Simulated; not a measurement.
## MnCl2 (Scacchite): which magnetic order is lowest

Does MnCl2 (Scacchite) prefer parallel or opposed moments?

Program: an electronic-structure code. Level of theory: PBEsol with U = 4 eV on Mn d; plane-wave spin-polarised DFT, collinear, PAW, self-consistent single point; PAW set soft_1. Results are calculated unless marked as measured.

The database entry behind the starting cell has ideal inner coordinates that were not refined, so it need not match the best structure at ambient conditions.

## 1. The structure

Symmetry: R-3m, No. 166, trigonal system. Conventional cell: a = 3.686 Å, b = 3.686 Å, c = 17.470 Å, α = 90.00°, β = 90.00°, γ = 120.00°. Mn has 6 Cl at 2.58 Å nearest. Nearest to Cl lie 3 Mn at 2.58 Å. Farther neighbours and most contacts between anions are not listed.

## 2. Run 1 (ferro +)

The density is converged from the given moments; the state reached depends on that start.

All moments start parallel, the simplest order.

input.yaml

```yaml
crystal:
  lattice:
    - [1.843, 1.0640565461, 5.8233333333]
    - [-1.843, 1.0640565461, 5.8233333333]
    - [0.0, -2.1281130922, 5.8233333333]
  atoms:
    - { symbol: Mn, position: [0.0, 0.0, 0.0], spin: 4.5 }
    - { symbol: Cl, position: [0.25, 0.25, 0.25] }
    - { symbol: Cl, position: [0.75, 0.75, 0.75] }
magnetization:
  spin_polarized: true
kpoints:
  mp_grid: { grid: [10, 10, 10] }
hamiltonian:
  xc: pbesol
  hubbard:
    sites: [{ species: Mn, l: d, u_eff: 4.0 }]
    projectors: ortho-atomic
  pseudopotentials: { kind: paw, paw: { folder: soft_1 }, xc_functional: pbe }
scf:
  occupations: { method: fermi_dirac, width: 0.05 }
checkpoint:
  write: ground.run
  compress: false
  write_wavefunctions: false
  write_every: 100000
```

Run with:

```sh
> dft run input.yaml --threads 4 --pin off --max-ram 8192MiB --backend cpu --events-out ev --progress --plain --runs-dir out
```

The runs that follow: run 2 (antiferro q=(0,0,1/2) +−); run 3 (antiferro q=(1/2,1/2,1/2) +−); start 4: antiferro q=(0,1/2,1/2) +−; order 5, typed as ferro +; the states side by side; check by the couplings. Settings of the main run: cutoff 420 eV, 10×10×10 k-mesh, Fermi-Dirac occupations, smearing width 0.05 eV, start orbitals atoms, PAW set soft 1.

**Question.** What will these runs give for the largest site moment in that state?

Of the runs that finished, the antiferromagnetic state from the start «antiferro q=(0,0,1/2) +−» lies lowest, with moments up to 4.51 μB, 0.33 meV a magnetic atom below the next, another antiferromagnetic state. The two lowest states lie so close that the mesh, the functional or spin–orbit coupling could swap them. The moments on Mn change by no more than 1 % between the orders, so they keep their size.

- lowest state found: antiferromagnetic (started as antiferro q=(0,0,1/2) +−)
- largest site moment in that state: 4.51 μB
- net moment a cell in that state: 0 μB
- next state: antiferromagnetic, 0.327 meV a magnetic atom higher

A coupling run on the lowest state with moments reads a negative rotation (-0.30 meV a cell at q = (0.10, -0.10, 0.00) of its cell, a point of a coarse mesh), so another order, collinear or not, may lie lower; for orders in the ranking the self-consistent energies outweigh this reading. The couplings rank the orders as the self-consistent runs do, but miss their sizes by more than the largest.

Measured cost of this study's runs, whether or not they are used above (PBEsol+U, spin-polarised, MnCl2, cutoff 420 eV), all on 4 threads of Arm Neoverse V1, shared host:

| run | atoms | k-mesh | runs | wall time |
| --- | --- | --- | --- | --- |
| SCF | 3 | 10×10×10 | 2 | 6.7 to 13 s each |
| SCF | 6 | 10×10×5 | 1 | 19 s |
| SCF | 6 | 5×10×10 | 1 | 17 s |
| SCF | 6 | 10×5×10 | 1 | 29 s |
| SCF, exchange couplings and bands, from a saved state | 6 | 10×10×5 | 1 | 23 min |

Each time is that of one step. Some steps read the files of earlier runs, which need not all be listed here.

[Logs and program files are shortened in this print: banners, set-up blocks, solver, clock and traceback lines can be left out without a mark of their own.]

[Logs are printed without paths, hosts, clocks, repeated set-up lines and the standing remarks that a program may print on its own settings, such as how far it seeks lower states.]

[Hosts, paths, dates, database ids (printed as entryN), source tags and the programs' standing remarks are cut or masked in the printed files.]

[Where a cell is said to come from a database of computed structures, the database is the Materials Project.]
